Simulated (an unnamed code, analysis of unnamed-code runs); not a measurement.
**H centre (neutral interstitial F) in CaF2: hyperfine coupling, PBEsol**

Aim: the hyperfine coupling of the H centre (neutral interstitial F) in CaF2, to be set beside the measurement. Set-up: PBEsol, 96-site cell, PBEsol lattice, 420 eV, k: the single point 1/4 1/4 1/4 then 2x2x2 shifted 0.5 0.5 0.5. The model is a cell of 96 host atoms with 1 F put in. The isotropic coupling follows from the spin density at the nucleus, the nuclear g-factor and the total spin. A local or semilocal functional is the cheapest first rung.

Measured beforehand: 19F on the interstitial side, contact part, printed as 230 G: 644.6 MHz, by EPR (spin resonance) (quoted in “Geometry and charge distribution of H centres in the fluorite structure”, 1981, S Parker, K S Song, C R A Catlow and A M Stoneham, quoting earlier work (1974)). 19F on the lattice side, contact part, printed as 221 G: 619.4 MHz, by EPR (spin resonance) (quoted in “Geometry and charge distribution of H centres in the fluorite structure”, 1981, S Parker, K S Song, C R A Catlow and A M Stoneham, quoting earlier work (1974)). The calculation is set beside it at the end.

Method: plane-wave PAW DFT, PBEsol; relaxation of all atoms of a defect supercell, in the unnamed code.

## 1. Starting point

The cell holds 97 atoms: 32 Ca and 65 F. Its edges and angles: a = 10.842 Å, b = 10.842 Å, c = 10.842 Å, α = 90.0°, β = 90.0°, γ = 90.0°. It derives from CaF2 (space group Fm-3m). Nearest the centre at fractional (0.333, 0.333, 0.333): F97 at 0.79 Å, F12 at 1.14 Å, Ca50 at 2.21 Å, Ca27 at 2.21 Å, Ca16 at 2.21 Å, F6 at 2.34 Å, F7 at 2.34 Å, F8 at 2.34 Å.

The host's primitive cell comes from a first run (plane-wave PAW DFT, PBEsol; relaxation of the host's cell and atoms): vectors of 3.833, 3.833 and 3.833 Å. That is 13.27 Å³ an atom, 2.2 % under the diffraction cell's volume. The supercell is built on it.

## 2. Relaxation, charge 0

Every later number rests on the structure around the defect, so the atoms are relaxed at the host's lattice first.

Contents of relax/input.yaml:

```yaml
relax:
  f_tol: 0.02
  max_steps: 80
  escape_saddle: false
crystal:
  lattice:
    - [10.84151349, 0.0, 0.0]
    - [0.0, 10.84151349, 0.0]
    - [0.0, 0.0, 10.84151349]
  atoms:
    - { symbol: Ca, position: [0.0, 0.0, 0.0] }
    - { symbol: Ca, position: [0.0, 0.25, 0.25] }
    - { symbol: Ca, position: [0.25, 0.0, 0.25] }
    - { symbol: Ca, position: [0.25, 0.25, 0.0] }
    - { symbol: F, position: [0.125, 0.125, 0.125] }
    - { symbol: F, position: [0.125, 0.375, 0.375] }
    - { symbol: F, position: [0.375, 0.125, 0.375] }
    - { symbol: F, position: [0.375, 0.375, 0.125] }
    - { symbol: F, position: [0.125, 0.125, 0.375] }
    - { symbol: F, position: [0.125, 0.375, 0.125] }
    - { symbol: F, position: [0.375, 0.125, 0.125] }
    - { symbol: F, position: [0.393641309, 0.393641309, 0.393641309] }
[... 3 atom lines left out ...]
    - { symbol: Ca, position: [0.25, 0.25, 0.5] }
    - { symbol: F, position: [0.125, 0.125, 0.625] }
[... 2 atom lines left out ...]
    - { symbol: F, position: [0.375, 0.375, 0.625] }
[... 1 atom line left out ...]
    - { symbol: F, position: [0.125, 0.375, 0.625] }
    - { symbol: F, position: [0.375, 0.125, 0.625] }
    - { symbol: F, position: [0.375, 0.375, 0.875] }
[... 2 atom lines left out ...]
    - { symbol: Ca, position: [0.25, 0.5, 0.25] }
[... 1 atom line left out ...]
    - { symbol: F, position: [0.125, 0.625, 0.125] }
[... 1 atom line left out ...]
    - { symbol: F, position: [0.375, 0.625, 0.375] }
[... 1 atom line left out ...]
    - { symbol: F, position: [0.125, 0.625, 0.375] }
[... 1 atom line left out ...]
    - { symbol: F, position: [0.375, 0.625, 0.125] }
    - { symbol: F, position: [0.375, 0.875, 0.375] }
    - { symbol: Ca, position: [0.0, 0.5, 0.5] }
[... 1 atom line left out ...]
    - { symbol: Ca, position: [0.25, 0.5, 0.75] }
    - { symbol: Ca, position: [0.25, 0.75, 0.5] }
    - { symbol: F, position: [0.125, 0.625, 0.625] }
[... 5 atom lines left out ...]
    - { symbol: F, position: [0.375, 0.625, 0.625] }
[... 2 atom lines left out ...]
    - { symbol: Ca, position: [0.5, 0.25, 0.25] }
[... 2 atom lines left out ...]
    - { symbol: F, position: [0.625, 0.125, 0.125] }
    - { symbol: F, position: [0.625, 0.375, 0.375] }
[... 2 atom lines left out ...]
    - { symbol: F, position: [0.625, 0.125, 0.375] }
    - { symbol: F, position: [0.625, 0.375, 0.125] }
[... 1 atom line left out ...]
    - { symbol: F, position: [0.875, 0.375, 0.375] }
    - { symbol: Ca, position: [0.5, 0.0, 0.5] }
    - { symbol: Ca, position: [0.5, 0.25, 0.75] }
[... 1 atom line left out ...]
    - { symbol: Ca, position: [0.75, 0.25, 0.5] }
[... 5 atom lines left out ...]
    - { symbol: F, position: [0.625, 0.375, 0.625] }
[... 2 atom lines left out ...]
    - { symbol: Ca, position: [0.5, 0.5, 0.0] }
    - { symbol: Ca, position: [0.5, 0.75, 0.25] }
    - { symbol: Ca, position: [0.75, 0.5, 0.25] }
[... 1 atom line left out ...]
    - { symbol: F, position: [0.625, 0.625, 0.125] }
[... 3 atom lines left out ...]
    - { symbol: F, position: [0.625, 0.625, 0.375] }
[... 3 atom lines left out ...]
    - { symbol: Ca, position: [0.5, 0.5, 0.5] }
[... 11 atom lines left out ...]
    - { symbol: F, position: [0.290438, 0.290438, 0.290438] }
basis:
  ecutwfc: 420
  xc_grid: 2
hamiltonian:
  xc: pbesol
kpoints:
  mp_grid: { grid: [1, 1, 1], shift: [0.25, 0.25, 0.25] }
magnetization:
  spin_polarized: true
  initial_magnetization: 1
  spin_locking: { lock_magnetization: hard }
scf:
  occupations: { method: fermi_dirac, width: 0.01 }
  max_iter: 120
output:
  forces: true
checkpoint:
  write: "../relax.run"
  compress: false
  write_wavefunctions: true
  write_every: 100000
```

Run with:

```console
$ dft run input.yaml --threads 2 --pin off --max-ram 4710MiB --backend cpu --events-out ev --progress --plain --runs-dir out
```

Numbers of over 12 decimals in the logs are rounded to 6 here.

The program printed:

```text
[... repeated set-up lines and file paths are left out, and long positions are rounded to six places ...]
Engine: dft, aarch64-unknown-linux-gnu
Pseudopotentials: kind: paw
Pseudopotential: Ca, paw, valence charge 10, recommended cutoff 420 eV (normal), Ca.paw
Pseudopotential: F, paw, valence charge 7, recommended cutoff 420 eV (normal), F.paw
Functional definition: PBEsol
  exchange = pbesol_x
  correlation = pbesol_c
Crystal: 97 atoms, lattice volume = 1274.294 Å³
Basis set: ecut = 420 eV, 24885 PW (Γ), exchange–correlation on 150×150×150 points (8 copies of the dense FFT grid, shifted against one another)
Bands: 485, of which v1, the nominal top of the filled ones, is band 388 counted from 1 (387 counted from 0)
Symmetry: 6 space group operations
Space group: R3m (ITA 160), of the structure as read, at distance tolerance 1.1e-4 Å
Magnetic group: BNS 160.65 (UNI 1295), of the structure as read, at distance tolerance 1.1e-4 Å
k-points: 1
Non-local potential: Ca, projectors of the file, l = 0: 3, l = 1: 2, l = 2: 2
Non-local potential: F, projectors of the file, l = 0: 2, l = 1: 2, l = 2: 1
PAW form: soft (Blöchl's): semilocal exchange-correlation on the pseudo side does not see the compensation charge
PAW frozen core: Ca, regenerated for the run's functional, and the local potential with it (the file was generated under x = pbe(κ = 0.804, μ = 0.219515), c = pbe(β = 0.066725))
PAW frozen core: F, regenerated for the run's functional, and the local potential with it (the file was generated under x = pbe(κ = 0.804, μ = 0.219515), c = pbe(β = 0.066725))
PAW one-centre angular grid: Ca, 110 points (default); XC on 64 Gauss nodes
PAW one-centre angular grid: F, 110 points (default); XC on 64 Gauss nodes
Initial density: superposition of atomic densities (chi_scale 0.1, normalization cell, long waves kept (reshape's long-wave potential 0.35 eV rms))
Starting moments: Σ|m| = 1 μB on 97 of 97 sites
Initial wavefunctions: pseudopotential atomic-orbital guess
Functional: x = pbesol(κ = 0.804, μ = 0.123457), c = pbesol(β = 0.046)
SCF iter   1: F=—  HF=-109732.442910 eV  |F-HF|=—  |Δ(HF+E_count)|=         —  Δρ=8.96e-2 (↑8.67e-2 ↓8.96e-2)  dr2=3.87e2  dr2_m=8.33e-1  M=1.000 μB ∫|m|=1.085 μB  β_m=0.30  ethr=3.10e-3  ⟨swp⟩=9.0  Hψ=5126  notcnv=0  defer=30
preconditioner: auto → Resta (q_TF=auto, 2.511 Å⁻¹)  ε∞=4.2  [insulator: Δε(μ)=0.536 eV  Ē_g=15.420 eV  σ=0.010 eV  W_gap=1.00  n_scr=340 (ndim 8)  ℏωp=27.7 eV  f_vac=0.000  D(μ)=0.00/eV (n_scr^D=0)  ε∞_Penn≈4.2]
spin=Collinear: Resta preconditioning applied to the charge; magnetization (m = ρ↑ − ρ↓) channel mixes plain (no charge-response kernel on spin).
SCF iter   2: F=—  HF=-109646.573879 eV  |F-HF|=—  |Δ(HF+E_count)|=    8.59e1  Δρ=2.98e-2 (↑2.79e-2 ↓2.98e-2)  dr2=5.91e1  dr2_m=7.04e-1  M=1.000 μB ∫|m|=1.086 μB  β_m=0.36  ethr=3.10e-3  ⟨swp⟩=4.0  Hψ=2206  notcnv=0  defer=179
SCF iter   3: F=—  HF=-109630.025096 eV  |F-HF|=—  |Δ(HF+E_count)|=    1.65e1  Δρ=1.58e-2 (↑1.42e-2 ↓1.58e-2)  dr2=1.73e1  dr2_m=2.75e-1  M=1.000 μB ∫|m|=1.098 μB  β_m=0.60  ethr=3.10e-3  ⟨swp⟩=3.5  Hψ=1910  notcnv=0  defer=186
SCF iter   4: F=—  HF=-109624.676062 eV  |F-HF|=—  |Δ(HF+E_count)|=    5.35e0  Δρ=1.84e-2 (↑7.47e-3 ↓1.84e-2)  dr2=5.78e0  dr2_m=5.39e-1  M=1.000 μB ∫|m|=1.091 μB  β_m=0.52  ethr=2.23e-3  ⟨swp⟩=5.0  Hψ=1920  notcnv=0  defer=186
SCF iter   5: F=—  HF=-109623.923932 eV  |F-HF|=—  |Δ(HF+E_count)|=   7.52e-1  Δρ=4.09e-3 (↑3.70e-3 ↓4.09e-3)  dr2=6.00e-1  dr2_m=5.57e-3  M=1.000 μB ∫|m|=1.090 μB  β_m=0.65  ethr=7.46e-4  ⟨swp⟩=4.0  Hψ=1851  notcnv=0  defer=186
SCF iter   6: F=—  HF=-109624.046487 eV  |F-HF|=—  |Δ(HF+E_count)|=   1.23e-1  Δρ=2.20e-3 (↑1.65e-3 ↓2.20e-3)  dr2=1.58e-1  dr2_m=2.42e-3  M=1.000 μB ∫|m|=1.095 μB  β_m=0.61  ethr=7.74e-5  ⟨swp⟩=4.5  Hψ=1850  notcnv=0  defer=187
SCF iter   7: F=—  HF=-109624.074420 eV  |F-HF|=—  |Δ(HF+E_count)|=   2.79e-2  Δρ=7.99e-4 (↑5.71e-4 ↓7.99e-4)  dr2=2.26e-2  dr2_m=6.42e-4  M=1.000 μB ∫|m|=1.091 μB  β_m=0.74  ethr=2.04e-5  ⟨swp⟩=6.0  Hψ=1531  notcnv=0  defer=186
SCF iter   8: F=—  HF=-109624.110347 eV  |F-HF|=—  |Δ(HF+E_count)|=   3.59e-2  Δρ=4.16e-4 (↑3.54e-4 ↓4.16e-4)  dr2=5.51e-3  dr2_m=5.71e-5  M=1.000 μB ∫|m|=1.091 μB  β_m=0.72  ethr=2.92e-6  ⟨swp⟩=4.0  Hψ=1848  notcnv=0  defer=186
SCF iter   9: F=—  HF=-109624.112704 eV  |F-HF|=—  |Δ(HF+E_count)|=   2.36e-3  Δρ=2.17e-4 (↑1.41e-4 ↓2.17e-4)  dr2=1.38e-3  dr2_m=3.67e-5  M=1.000 μB ∫|m|=1.090 μB  β_m=0.69  ethr=7.11e-7  ⟨swp⟩=3.0  Hψ=1510  notcnv=0  defer=186
SCF iter  10: F=—  HF=-109624.113586 eV  |F-HF|=—  |Δ(HF+E_count)|=   8.81e-4  Δρ=8.65e-5 (↑3.47e-5 ↓8.65e-5)  dr2=7.40e-5  dr2_m=2.12e-5  M=1.000 μB ∫|m|=1.091 μB  β_m=0.84  ethr=1.78e-7  ⟨swp⟩=2.0  Hψ=1504  notcnv=0  defer=186
SCF iter  11: F=—  HF=-109624.113759 eV  |F-HF|=—  |Δ(HF+E_count)|=   1.73e-4  Δρ=3.49e-5 (↑2.53e-5 ↓3.49e-5)  dr2=2.53e-5  dr2_m=1.41e-6  M=1.000 μB ∫|m|=1.091 μB  β_m=0.76  ethr=9.55e-9  ⟨swp⟩=2.0  Hψ=1498  notcnv=0  defer=186
SCF iter  12: F=—  HF=-109624.113766 eV  |F-HF|=—  |Δ(HF+E_count)|=   7.09e-6  Δρ=1.76e-5 (↑1.12e-5 ↓1.76e-5)  dr2=5.27e-6  dr2_m=4.79e-7  M=1.000 μB ∫|m|=1.091 μB  β_m=0.69  ethr=1.29e-9  ⟨swp⟩=3.0  Hψ=2464  notcnv=0
SCF iter  13: F=-109624.113768 eV  HF=-109624.113768 eV  |F-HF|=1.13e-7  |Δ(HF+E_count)|=   1.64e-6  Δρ=4.07e-6 (↑2.60e-6 ↓4.07e-6)  dr2=2.92e-7  dr2_m=3.54e-8  M=1.000 μB ∫|m|=1.091 μB  ethr=6.80e-10  ⟨swp⟩=3.0  Hψ=2142  notcnv=0
SCF 1 converged in 13 iterations: F = -109624.113768 eV  dr2 = 2.92e-7
  greatest PAW one-centre occupation: 0.996 electrons in one spin orbital (limit 2), on the Ca atom at site 84 (counted from 0), in its partial waves of l = 0
relax step   1: F+E_penalty+E_count = -109624.11376807 eV  Δ(F+E_penalty+E_count) = +0.000e0 eV  max|allowed force component| = 1.483e0 eV/Å  Δτ_max = 0.0000 Å  (13 SCF iters, dr2 threshold 1.00e-5 eV, accepted)
[... the SCF cycles and remarks between the steps are left out from here to the last step ...]
relax step   2: F+E_penalty+E_count = -109624.68139696 eV  Δ(F+E_penalty+E_count) = -5.676e-1 eV  max|allowed force component| = 7.808e-1 eV/Å  Δτ_max = 0.1601 Å  (6 SCF iters, dr2 threshold 1.00e-4 eV, accepted)
relax step   3: F+E_penalty+E_count = -109624.90297370 eV  Δ(F+E_penalty+E_count) = -2.216e-1 eV  max|allowed force component| = 4.564e-1 eV/Å  Δτ_max = 0.2000 Å  (9 SCF iters, dr2 threshold 3.81e-5 eV, accepted)
relax step   4: F+E_penalty+E_count = -109624.99257428 eV  Δ(F+E_penalty+E_count) = -8.960e-2 eV  max|allowed force component| = 1.278e-1 eV/Å  Δτ_max = 0.1954 Å  (8 SCF iters, dr2 threshold 5.78e-5 eV, accepted)
relax step   5: F+E_penalty+E_count = -109625.01453025 eV  Δ(F+E_penalty+E_count) = -2.196e-2 eV  max|allowed force component| = 3.946e-2 eV/Å  Δτ_max = 0.0681 Å  (9 SCF iters, dr2 threshold 1.28e-6 eV, accepted)
relax step   6: F+E_penalty+E_count = -109624.99985000 eV  Δ(F+E_penalty+E_count) = +1.468e-2 eV  max|allowed force component| = 9.883e-2 eV/Å  Δτ_max = 0.0889 Å  (10 SCF iters, rejected (line search))
SCF iter   1: F=—  HF=-109625.041267 eV  |F-HF|=—  |Δ(HF+E_count)|=         —  Δρ=2.27e-3 (↑1.22e-3 ↓2.27e-3)  dr2=8.02e-2  dr2_m=1.26e-2  M=1.000 μB ∫|m|=1.096 μB  β_m=0.30  ethr=8.14e-5  ⟨swp⟩=6.5  Hψ=2975  notcnv=0  defer=174
SCF iter   2: F=—  HF=-109625.030517 eV  |F-HF|=—  |Δ(HF+E_count)|=   1.07e-2  Δρ=1.48e-3 (↑8.13e-4 ↓1.48e-3)  dr2=2.95e-2  dr2_m=5.73e-3  M=1.000 μB ∫|m|=1.096 μB  β_m=0.52  ethr=1.03e-5  ⟨swp⟩=2.0  Hψ=1318  notcnv=0  defer=186
SCF iter   3: F=—  HF=-109625.025970 eV  |F-HF|=—  |Δ(HF+E_count)|=   4.55e-3  Δρ=4.34e-4 (↑2.02e-4 ↓4.34e-4)  dr2=2.98e-3  dr2_m=4.35e-4  M=1.000 μB ∫|m|=1.096 μB  β_m=0.51  ethr=3.81e-6  ⟨swp⟩=2.0  Hψ=1504  notcnv=0  defer=186
SCF iter   4: F=—  HF=-109625.025633 eV  |F-HF|=—  |Δ(HF+E_count)|=   3.37e-4  Δρ=1.20e-4 (↑8.12e-5 ↓1.20e-4)  dr2=2.61e-4  dr2_m=2.54e-5  M=1.000 μB ∫|m|=1.096 μB  β_m=0.60  ethr=3.84e-7  ⟨swp⟩=2.0  Hψ=1496  notcnv=0  defer=186
SCF iter   5: F=—  HF=-109625.025636 eV  |F-HF|=—  |Δ(HF+E_count)|=   2.92e-6  Δρ=9.67e-5 (↑4.40e-5 ↓9.67e-5)  dr2=1.72e-4  dr2_m=1.40e-5  M=1.000 μB ∫|m|=1.096 μB  β_m=0.50  ethr=3.36e-8  ⟨swp⟩=2.0  Hψ=1557  notcnv=0  defer=186
SCF iter   6: F=—  HF=-109625.025617 eV  |F-HF|=—  |Δ(HF+E_count)|=   1.91e-5  Δρ=2.59e-5 (↑1.62e-5 ↓2.59e-5)  dr2=1.20e-5  dr2_m=1.26e-6  M=1.000 μB ∫|m|=1.096 μB  β_m=0.67  ethr=2.21e-8  ⟨swp⟩=2.0  Hψ=1469  notcnv=0  defer=186
SCF iter   7: F=—  HF=-109625.021509 eV  |F-HF|=—  |Δ(HF+E_count)|=   4.11e-3  Δρ=2.37e-5 (↑9.58e-6 ↓2.37e-5)  dr2=1.01e-5  dr2_m=9.06e-7  M=1.000 μB ∫|m|=1.096 μB  β_m=0.55  ethr=1.55e-9  ⟨swp⟩=2.0  Hψ=1495  notcnv=0  defer=186
SCF iter   8: F=—  HF=-109625.021509 eV  |F-HF|=—  |Δ(HF+E_count)|=   6.47e-7  Δρ=5.15e-6 (↑3.39e-6 ↓5.15e-6)  dr2=4.49e-7  dr2_m=4.78e-8  M=1.000 μB ∫|m|=1.096 μB  β_m=0.58  ethr=1.30e-9  ⟨swp⟩=2.0  Hψ=1495  notcnv=0  defer=186
iter 9 did not close the SCF: its close was put off for a magnetic moment that had not settled (scf_convergence_deferred on its scf_iter line)
SCF iter   9: F=-109625.021509 eV  HF=-109625.021509 eV  |F-HF|=7.87e-8  |Δ(HF+E_count)|=   1.22e-7  Δρ=1.59e-6 (↑1.48e-6 ↓1.59e-6)  dr2=6.80e-8  dr2_m=4.72e-9  M=1.000 μB ∫|m|=1.096 μB  β_m=0.70  ethr=1.29e-11  ⟨swp⟩=3.0  Hψ=2464  notcnv=0
SCF iter  10: F=-109625.021509 eV  HF=-109625.021509 eV  |F-HF|=3.74e-9  |Δ(HF+E_count)|=   8.59e-8  Δρ=9.66e-7 (↑7.22e-7 ↓9.66e-7)  dr2=2.30e-8  dr2_m=1.28e-9  M=1.000 μB ∫|m|=1.096 μB  ethr=8.77e-12  ⟨swp⟩=1.0  Hψ=2473  notcnv=0
SCF 7 converged in 10 iterations: F = -109625.021509 eV  dr2 = 2.30e-8
relax step   7: F+E_penalty+E_count = -109625.02150885 eV  Δ(F+E_penalty+E_count) = -6.979e-3 eV  max|allowed force component| = 1.774e-2 eV/Å  Δτ_max = 0.0415 Å  (10 SCF iters, accepted)
NSCF: frozen V_eff on 1 k-points
the band table was solved once a step of the walk had ended and its energy, with any forces and stress, was formed, with the checks that follow a solve (3716 applications of the Hamiltonian). They found nothing against the state; [...]
SCF converged after 10 iterations
Stability checked in part: among states of this total moment the steps that led to this state did not find it unstable. No probe was made; neither looks for a lower state of another moment (fixed_total_moment; see scf.lower_state_search)
Magnetization: 1.0000 μB (388.0000 up, 387.0000 down)
Absolute magnetization: 1.0974 μB (∫|ρ↑−ρ↓|, with the PAW one-centre terms)
Spin contamination: 0.0020 ħ² per cell (⟨S²⟩ above its minimum at these occupations)
Per-site moments (μB) at R_I (Å): [(0.000680197, 0.963123), (-0.000532489, 0.959608), (-0.000532489, 0.959608), [... 94 left out ...]
Free energy (F): -109625.021509 eV
Harris-Foulkes:  -109625.021509 eV  (|F-HF|=3.74e-9)
Internal energy: -109625.021509 eV  (E = F + TS)
E sigma→0 (E₀):  -109625.021509 eV
Fermi energy:    3.743898 (↑ 7.288956, ↓ 3.743898) eV
--- Per-component energies (eV) ---
  E_band       = -5816.360551
  E_kinetic    = 22369.659193
  E_local      = -56942.261697  (includes V_loc(G=0)·N_el)
  E_nonlocal   = 6857.834090
  E_hartree    = 20184.907519
  E_xc         = -9511.184257
  E_vxc        = -12113.699061  (∫ρ·V_xc dr)
  E_paw        = -39369.668560  (= ΣΔE_a)
  E_vpaw       = -6357.840447  (= ΣTr[D̂ρ^β])
  E_aug_tail   = 0.131468  (compensation charges beyond the density's cutoff)
  E_ewald      = -53220.999454
  E_core_change = 6.560190  (= ΣΔE_core)
  E_smearing   = -0.000000  (= −TS)
  E_closure    = -0.000000  (closes the sum)
  Σ components = -109625.021509   (vs F -109625.021509, Δ=0.00e0)
--- Forces (eV/Å), atoms counted from 1 ---
  atom   1  Ca    -0.01286662    -0.01286662    -0.01286662
  atom   2  Ca    -0.00724195     0.00818000     0.00818000
  [... 3 atoms left out ...]
  atom   6  F      0.00443323    -0.00296081    -0.00296081
  atom   7  F     -0.00296081     0.00443323    -0.00296081
  atom   8  F     -0.00296081    -0.00296081     0.00443323
  [... 1 atom left out ...]
  atom  10  F     -0.00243729     0.00041173    -0.00243729
  [... 1 atom left out ...]
  atom  12  F      0.01773792     0.01773792     0.01773792
  [... 3 atoms left out ...]
  atom  16  Ca     0.00145009     0.00145009     0.00012088
  [... 10 atoms left out ...]
  atom  27  Ca     0.00145009     0.00012088     0.00145009
  [... 22 atoms left out ...]
  atom  50  Ca     0.00012088     0.00145009     0.00145009
  [... 34 atoms left out ...]
  atom  85  Ca    -0.00857767    -0.00857767    -0.00857767
  [... 11 atoms left out ...]
  atom  97  F     -0.01370525    -0.01370525    -0.01370525
  max |Σ_I F_I| component: 7.13e-6 eV/Å
--- Band table (eV) ---
  k-point 0 ↑: bands = ["-32.2957", "-32.2850", "-32.2850", "-32.2591", [... 477 left out ...] "13.7009", "13.7029", "13.7029", "13.7752"]
  k-point 0 ↓: bands = ["-32.2967", "-32.2862", "-32.2862", "-32.2580", [... 477 left out ...] "13.7045", "13.7045", "13.7061", "13.7754"]
--- Relaxed structure (7 steps of the walk, 6 accepted, 0 SCFs on fresh bases) ---
  F+E_penalty+E_count = -109625.02150885 eV   max|allowed force component| = 1.774e-2 eV/Å
  atoms:
    - { symbol: Ca, position: [0.000980, 0.000980, 0.000980] }
    - { symbol: Ca, position: [0.002170, 0.253573, 0.253573] }
    [... 3 atoms left out ...]
    - { symbol: F, position: [0.115173, 0.382555, 0.382555] }
    - { symbol: F, position: [0.382555, 0.115173, 0.382555] }
    - { symbol: F, position: [0.382555, 0.382555, 0.115173] }
    [... 1 atom left out ...]
    - { symbol: F, position: [0.119722, 0.381512, 0.119722] }
    [... 1 atom left out ...]
    - { symbol: F, position: [0.370169, 0.370169, 0.370169] }
    [... 3 atoms left out ...]
    - { symbol: Ca, position: [0.245580, 0.245580, 0.498891] }
    [... 10 atoms left out ...]
    - { symbol: Ca, position: [0.245580, 0.498891, 0.245580] }
    [... 22 atoms left out ...]
    - { symbol: Ca, position: [0.498891, 0.245580, 0.245580] }
    [... 34 atoms left out ...]
    - { symbol: Ca, position: [0.503725, 0.503725, 0.503725] }
    [... 11 atoms left out ...]
    - { symbol: F, position: [0.259234, 0.259234, 0.259234] }
```

It took 26 min on 2 threads of Arm Neoverse V1, shared host; peak memory 3.8 GiB; 52 min of CPU time.

[end of part 1 of 2]

[Logs are printed without paths, hosts, clocks, repeated set-up lines and the standing remarks that a program may print on its own settings, such as how far it seeks lower states.]

[Hosts, paths, dates, database ids (printed as entryN), source tags and the programs' standing remarks are cut or masked in the printed files.]

[For some hosts the program warned that the k-mesh of the response run may be too coarse for force constants and the static dielectric constant; such warnings are not shown here.]
